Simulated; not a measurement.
# AgBr (Bromargyrite): a many-body input that goes wrong, and its mend

A first try at the G0W0 gap of AgBr (Bromargyrite), what the program said, and an input that works.

Program: an electronic-structure code. Level of theory: G0W0 on PBE, plane waves, PAW; PAW set soft_1. Results are calculated unless marked as measured.

In doubt: one-shot GW on d or f shells is unsure, so the values of those runs are not to be relied on.

## (1) The starting structure

It takes space group Fm-3m (No. 225, cubic). The conventional cell has a = 5.774 Å, b = 5.774 Å, c = 5.774 Å, α = 90.00°, β = 90.00°, γ = 90.00°. Nearest to Ag lie 6 Br at 2.89 Å. Br has 6 Ag at 2.89 Å nearest. Farther neighbours and most contacts between anions are not listed.

The cell and positions come from the Crystallography Open Database and are kept as given unless a step says otherwise.

## (2) First try

input.yaml reads:

```yaml
crystal:
  lattice:
    - [0.0, 2.88725, 2.88725]
    - [2.88725, 0.0, 2.88725]
    - [2.88725, 2.88725, 0.0]
  atoms:
    - { symbol: Ag, position: [0.0, 0.0, 0.0] }
    - { symbol: Br, position: [0.5, 0.5, 0.5] }
kpoints:
  mp_grid: { grid: [4, 4, 4] }
hamiltonian:
  xc: pbe
  pseudopotentials: { kind: paw, paw: { folder: soft_1 } }
scf:
  occupations: { method: fixed }
gw:
  n_empty_bands: 50
  ecut_chi: 10
  qp_bands: [v2, c2]
  qp_kpoints: band_edges
  screening: { model: contour_deformation }
```

The run is started by

```
> dft run input.yaml --threads 3 --pin off --max-ram 92160MiB --backend cuda --events-out ev --progress --plain --runs-dir out --devices 1 --max-vram 13GiB
```

Numbers of over 12 decimals in the logs are rounded to 6 here.

What it wrote:

```text
GPUs: using 1 of 1 available (devices: 1).
Engine: dft, x86_64-unknown-linux-gnu
Pseudopotentials: kind: paw
Pseudopotential: Ag, paw, valence charge 19, recommended cutoff 420 eV (normal), soft_1/Ag.paw
Pseudopotential: Br, paw, valence charge 7, recommended cutoff 420 eV (normal), soft_1/Br.paw
Functional definition: PBE
  parameter kappa = 0.804
  parameter beta = 0.066725
  exchange = pbe_x(kappa = kappa, mu = beta*pi^2/3)
  correlation = pbe_c(beta = beta)
device memory: the entry about to start is reckoned to put 0.8 GiB on a device that reports 52.2 GiB free (of which the cap on the GPU budget leaves the run 13.0 GiB)
GPU FFT provider: cuFFT
GPU libraries: cuBLAS 13.8.2, cuFFT 12.4.0, cuSOLVER 12.3.4
Crystal: 2 atoms, lattice volume = 48.137 Å³
Basis set: ecut = 420 eV, 941 PW (Γ)
Bands: 17, of which v1, the nominal top of the filled ones, is band 13 counted from 1 (12 counted from 0)
Symmetry: 48 space group operations
Space group: Fm-3m (ITA 225), of the structure as read, at distance tolerance 3.6e-5 Å
k-points: 8 of 64
Non-local potential: Ag, projectors of the file, l = 0: 3, l = 1: 2, l = 2: 2, l = 3: 1
Non-local potential: Br, projectors of the file, l = 0: 2, l = 1: 2, l = 2: 2
PAW form: soft (Blöchl's): semilocal exchange-correlation on the pseudo side does not see the compensation charge
PAW one-centre angular grid: Ag, 590 points (default); XC on 64 Gauss nodes
PAW one-centre angular grid: Br, 110 points (default); XC on 64 Gauss nodes
Initial density: superposition of atomic densities (chi_scale 0.1, normalization cell, long waves kept (reshape's long-wave potential 0.00 eV rms))
Initial wavefunctions: pseudopotential atomic-orbital guess
GPU buffer pool allocated for 27000 grid points (all kernels)
GPU transforms: local potential and band sums: pruned to the plane-wave sphere, on 27×27×27
Functional: x = pbe(κ = 0.804, μ = 0.219515), c = pbe(β = 0.066725)
SCF iter   1: F=—  HF=-10374.782537 eV  |F-HF|=—  |Δ(HF+E_count)|=         —  Δρ=4.36e-2  dr2=1.15e0  ethr=3.10e-3  ⟨swp⟩=4.1  Hψ=524  notcnv=0  defer=3
preconditioner: auto → none  [insulator: Δε(μ)=0.742 eV  Ē_g=11.025 eV  n_scr=14 (ndim 8)  ℏωp=22.7 eV  f_vac=0.009  ε∞_Penn≈5.2]
SCF iter   2: F=—  HF=-10374.490594 eV  |F-HF|=—  |Δ(HF+E_count)|=   2.92e-1  Δρ=2.65e-2  dr2=2.91e-1  ethr=3.10e-3  ⟨swp⟩=3.2  Hψ=328  notcnv=0  defer=11
SCF iter   3: F=—  HF=-10374.407343 eV  |F-HF|=—  |Δ(HF+E_count)|=   8.33e-2  Δρ=5.10e-3  dr2=4.10e-3  ethr=1.12e-3  ⟨swp⟩=2.1  Hψ=263  notcnv=0  defer=14
SCF iter   4: F=—  HF=-10374.410257 eV  |F-HF|=—  |Δ(HF+E_count)|=   2.91e-3  Δρ=1.72e-3  dr2=1.01e-3  ethr=1.58e-5  ⟨swp⟩=2.9  Hψ=222  notcnv=0  defer=14
SCF iter   5: F=—  HF=-10374.410116 eV  |F-HF|=—  |Δ(HF+E_count)|=   1.41e-4  Δρ=2.92e-4  dr2=5.34e-5  ethr=3.88e-6  ⟨swp⟩=3.0  Hψ=258  notcnv=0  defer=14
SCF iter   6: F=—  HF=-10374.410106 eV  |F-HF|=—  |Δ(HF+E_count)|=   9.98e-6  Δρ=1.53e-4  dr2=1.42e-5  ethr=2.05e-7  ⟨swp⟩=2.1  Hψ=209  notcnv=0
SCF iter   7: F=—  HF=-10374.410102 eV  |F-HF|=—  |Δ(HF+E_count)|=   4.15e-6  Δρ=3.86e-5  dr2=9.33e-7  ethr=5.48e-8  ⟨swp⟩=2.1  Hψ=180  notcnv=0
SCF iter   8: F=-10374.410102 eV  HF=-10374.410102 eV  |F-HF|=1.83e-8  |Δ(HF+E_count)|=   2.72e-7  Δρ=6.06e-6  dr2=1.96e-8  ethr=3.85e-10  ⟨swp⟩=5.1  Hψ=523  notcnv=0
SCF 1 converged in 8 iterations: F = -10374.410102 eV  dr2 = 1.96e-8
[...]
device memory: the entry about to start is reckoned to put 1.2 GiB on a device that reports 51.5 GiB free (of which the cap on the GPU budget leaves the run 13.0 GiB)
NSCF: frozen V_eff on 8 k-points
[...]
device memory: the entry about to start is reckoned to put 1.3 GiB on a device that reports 51.6 GiB free (of which the cap on the GPU budget leaves the run 13.0 GiB)
NSCF: frozen V_eff on 8 k-points
G₀W₀ screening: q 1/8
[... further progress lines ...]
device memory: the entry about to start is reckoned to put 0.3 GiB on a device that reports 49.1 GiB free (of which the cap on the GPU budget leaves the run 13.0 GiB)
NSCF: frozen V_eff on 1 k-points
SCF converged after 8 iterations
Free energy (F): -10374.410102 eV
Harris-Foulkes:  -10374.410102 eV  (|F-HF|=1.83e-8)
Internal energy: -10374.410102 eV  (E = F + TS)
E sigma→0 (E₀):  -10374.410102 eV
Fermi energy:    7.895365 eV
--- Per-component energies (eV) ---
  E_band       = -367.976529
  E_kinetic    = 600.532174
  E_local      = -3221.662880  (includes V_loc(G=0)·N_el)
  E_nonlocal   = 85.708767
  E_hartree    = 1492.397414
  E_xc         = -354.179144
  E_vxc        = -307.801339  (∫ρ·V_xc dr)
  E_paw        = -6272.005539  (= ΣΔE_a)
  E_vpaw       = -509.537666  (= ΣTr[D̂ρ^β])
  E_aug_tail   = 0.000363  (compensation charges beyond the density's cutoff)
  E_ewald      = -2705.201259
  E_smearing   = -0.000000  (= −TS)
  E_closure    = 0.000000  (closes the sum)
  Σ components = -10374.410102   (vs F -10374.410102, Δ=0.00e0)
--- Band table (eV; the first three rows and the last of 8) ---
  k-point 0: bands = [... 9 lower, 5.1626, 6.0310, 6.0310, 6.0310, 8.5655, 17.8173, 17.8173, 17.8173]
  k-point 1: bands = [... 9 lower, 5.3050, 5.6349, 7.1528, 7.1528, 10.7507, 15.0484, 16.1293, 16.1293]
  k-point 2: bands = [... 9 lower, 5.4551, 5.7901, 7.8954, 7.8954, 11.6754, 14.3813, 14.6883, 14.6883]
  k-point 7: bands = [... 9 lower, 5.5624, 5.6582, 5.6582, 6.4076, 11.6511, 15.0285, 15.5660, 15.5660]
--- G₀W₀: contour deformation, 7 samples at zero and on the imaginary axis and 3 off it, 64 q-points, 50 empty bands' worth ---
  eigenvalues of the whole cell's RPA ε∞ on this k-mesh (on a slab, of 1 + 4πα/V) = 7.1993, 7.1993, 7.1993; static W/v taken at q = 0 is 0.138902
  bands read: the sum over 63 bands ends inside a degenerate multiplet in 1 slot, whose members it reads at an even weight; the widest, k=1: bands 63 to 64 (counted from 1) at 1/2 each
  gw.qp_kpoints: band_edges: 8 of 8 stored k-points solved, in 2 passes; an edge of the gap read off the rows below is read off those points alone
  `?` marks the rows in doubt; gw_qp.tsv's column doubts and the gw_qp event give each row's grounds
    ik  band        ε_KS         Σx   Σc(E_QP)       V_xc       Z   E_QP_lin       E_QP  E_QP is
     0    12      6.0310   -19.7639     3.1490   -16.1937  0.8005     5.6064     5.6099  root
     0    13      6.0310   -19.7639     3.1490   -16.1937  0.8005     5.6064     5.6099  root
     0    14      8.5655    -8.4430    -3.1767   -12.5826  0.8294     9.5394     9.5283  root
     0    15     17.8173    -7.9087    -4.1322   -12.8013  0.7956    18.5965    18.5777  root
     1    12      7.1528   -26.3731     3.3750   -22.0823  0.8086     6.2221     6.2371  root
     1    13      7.1528   -26.3731     3.3750   -22.0823  0.8086     6.2221     6.2371  root
     1    14     10.7507    -9.4356    -3.2925   -13.6949  0.8225    11.7317    11.7175  root
     1    15     15.0484    -6.9107    -4.1002   -11.9056  0.8116    15.9660    15.9431  root
     2    12      7.8954   -28.2990     3.3027   -24.0137  0.8153     6.8970     6.9128  root
     2    13      7.8954   -28.2990     3.3027   -24.0137  0.8153     6.8970     6.9128  root
     2    14     11.6754    -5.8272    -3.4305    -9.8948  0.8272    12.3180    12.3124  root
     2    15     14.3813   -10.1348    -4.5865   -16.2318  0.7567    15.8896    15.8918  root
     3    12      6.0816   -26.5966     3.7713   -21.7785  0.7962     5.0102     5.0348  root
     3    13      6.2838   -28.6627     3.6242   -23.8078  0.7933     5.0184     5.0531  root
[...]
6    12      5.5549   -35.3165     4.9188   -28.5441  0.7821     3.5984     3.7013  root ?
     6    13      5.6457   -35.4782     4.9490   -28.7043  0.7761     3.7102     3.8208  root ?
[...]
6    15     14.9788    -8.6624    -3.7127   -12.7398  0.8151    15.3456    15.3435  root
     7    12      5.6582   -31.6623     4.4699   -25.6458  0.7858     4.0475     4.1117  root
     7    13      6.4076   -28.0959     3.6161   -23.3102  0.7952     5.2069     5.2381  root
     7    14     11.6511   -10.7597    -3.3799   -15.3563  0.8144    12.8884    12.8678  root
     7    15     15.0285    -6.2974    -4.0807   -11.4134  0.8017    16.0852    16.0638  root
```

Run time: 8 s. Hardware: 1 × NVIDIA H100 80GB HBM3 (shared by 6 runs) with 3 threads of AMD EPYC 7R13 (Zen 3), shared host; peak memory 0.98 GiB.

**What went wrong?**

The run ended normally, though the input holds a fault or crude settings.

The fault: screening cutoff of a few eV. Such a cutoff keeps only a few plane waves in the dielectric matrix, so local fields and the Coulomb hole are lost.

It printed a gap of 2.62 eV, which is an artefact of the settings.

## (3) A better input

G0W0 replaces the xc potential by the self-energy, built once from these orbitals. Only a window of levels is corrected, while the sums run over the empty bands that the input names. This step takes PAW set soft_1 files.

Changes to input.yaml since step 2:

```diff
@@ -17,3 +17,3 @@
   n_empty_bands: 50
-  ecut_chi: 10
+  ecut_chi: 60
   qp_bands: [v2, c2]
```

What it wrote:

```text
GPUs: using 1 of 1 available (devices: 1).
[...]
GPU FFT provider: cuFFT
GPU libraries: cuBLAS 13.8.2, cuFFT 12.4.0, cuSOLVER 12.3.4
Crystal: 2 atoms, lattice volume = 48.137 Å³
Basis set: ecut = 420 eV, 941 PW (Γ)
Bands: 17, of which v1, the nominal top of the filled ones, is band 13 counted from 1 (12 counted from 0)
[... 1 set-up line as in the run before ...]
[...]
k-points: 8 of 64
[...]
GPU buffer pool allocated for 27000 grid points (all kernels)
[...]
SCF iter   1: F=—  HF=-10374.782537 eV  |F-HF|=—  |Δ(HF+E_count)|=         —  Δρ=4.36e-2  dr2=1.15e0  ethr=3.10e-3  ⟨swp⟩=4.1  Hψ=524  notcnv=0  defer=3
[...]
SCF iter   8: F=-10374.410102 eV  HF=-10374.410102 eV  |F-HF|=1.83e-8  |Δ(HF+E_count)|=   2.72e-7  Δρ=6.06e-6  dr2=1.96e-8  ethr=3.85e-10  ⟨swp⟩=5.1  Hψ=523  notcnv=0
SCF 1 converged in 8 iterations: F = -10374.410102 eV  dr2 = 1.96e-8
[...]
0    12      6.0310   -19.7639     3.0759   -16.1937  0.7520     5.5312     5.5367  root
     0    13      6.0310   -19.7639     3.0759   -16.1937  0.7520     5.5312     5.5367  root
     0    14      8.5655    -8.4430    -3.6964   -12.5826  0.8045     9.0108     9.0087  root
     0    15     17.8173    -7.9087    -4.3355   -12.8013  0.7733    18.3865    18.3744  root
     1    12      7.1528   -26.3731     3.7989   -22.0823  0.7587     6.6563     6.6609  root
     1    13      7.1528   -26.3731     3.7989   -22.0823  0.7587     6.6563     6.6609  root
     1    14     10.7507    -9.4356    -3.7176   -13.6949  0.7942    11.2968    11.2924  root
     1    15     15.0484    -6.9107    -4.4878   -11.9056  0.7804    15.5632    15.5555  root
[...]
6    12      5.5549   -35.3165     5.9732   -28.5441  0.7251     4.7374     4.7558  root
     6    13      5.6457   -35.4782     6.0286   -28.7043  0.7171     4.8828     4.9004  root
     6    14      9.5228    -7.7801    -3.9585   -12.2809  0.8005    10.0687    10.0651  root
     6    15     14.9788    -8.6624    -3.6944   -12.7398  0.7958    15.3644    15.3618  root
[key lines of the parts left out:]
SCF converged after 8 iterations
Free energy (F): -10374.410102 eV
Fermi energy:    7.895365 eV
```

Run time: 5.8 s. Hardware: 1 × NVIDIA H100 80GB HBM3 (shared by 6 runs) with 3 threads; peak memory 0.98 GiB; 5.4 s of CPU time.

Numbers from this step:

| Quantity | Value |
| --- | --- |
| bands summed | 63 |
| RPA ε∞ on this mesh (eigenvalues) | 6.711, 6.711, 6.711 |
| plane waves in the screening matrix | 59 |
| q-points in the mesh | 64 |
| G0W0 gap on the mesh | 1.544 eV |
| k of the valence top | 0, 0, -0.5 |
| k of the conduction bottom | 0, 0, 0 |
| starting gap on the mesh | 0.6701 eV |
| Z at the valence top | 0.7659 |
| Z at the conduction bottom | 0.8045 |
| least direct G0W0 gap on the computed points | 3.472 eV |

The gap on the mesh goes from 0.67 eV to 1.54 eV, a correction of +0.87 eV. Between the two edge states, bare exchange in place of the xc potential would open the gap by 8.42 eV, and correlation takes back 7.55 eV.

## (4) Results

| Property | Result |
| --- | --- |
| first try | converged after 8 s |
| better run | G0W0 gap on the mesh 1.54 eV (4×4×4 mesh, 50 empty bands, screening to 60 eV, PAW set soft_1 files) |

**Reading.** The second run differs in: screening cutoff (eV). Bands and cutoff are finite, so the gap is not at the basis limit. The miss can reach some tenths of an eV and take either sign; the mesh is an error of its own. The 4×4×4 mesh is coarse for this cell (its supercell is 16 Å along the shortest edge). The RPA ε∞ on it, from the PBE start, is 6.71; such meshes misread the long-range screening, most where the gap is narrow. A d shell, filled or nearly so, lies near the gap. One-shot GW converges very slowly in bands there, not always from below, and on a semilocal start the gap tends to come out low; starts rich in exact exchange can overshoot instead. The many-body steps are scalar-relativistic: spin-orbit coupling is not in them.

[Paths, hosts, dates, memory and timing lines, banners, echoed tables and standing remarks are left out of the program output.]

[Logs are printed without paths, hosts, clocks, repeated set-up lines and the standing remarks that a program may print on its own settings, such as how far it seeks lower states.]

[Runs of the session that timed out or met a known fault of the program may be left out.]

[Cells called generated may have been cut or substituted from an entry of the Crystallography Open Database or the Materials Project.]

[Hosts, paths, dates, database ids (printed as entryN), source tags and the programs' standing remarks are cut or masked in the printed files.]
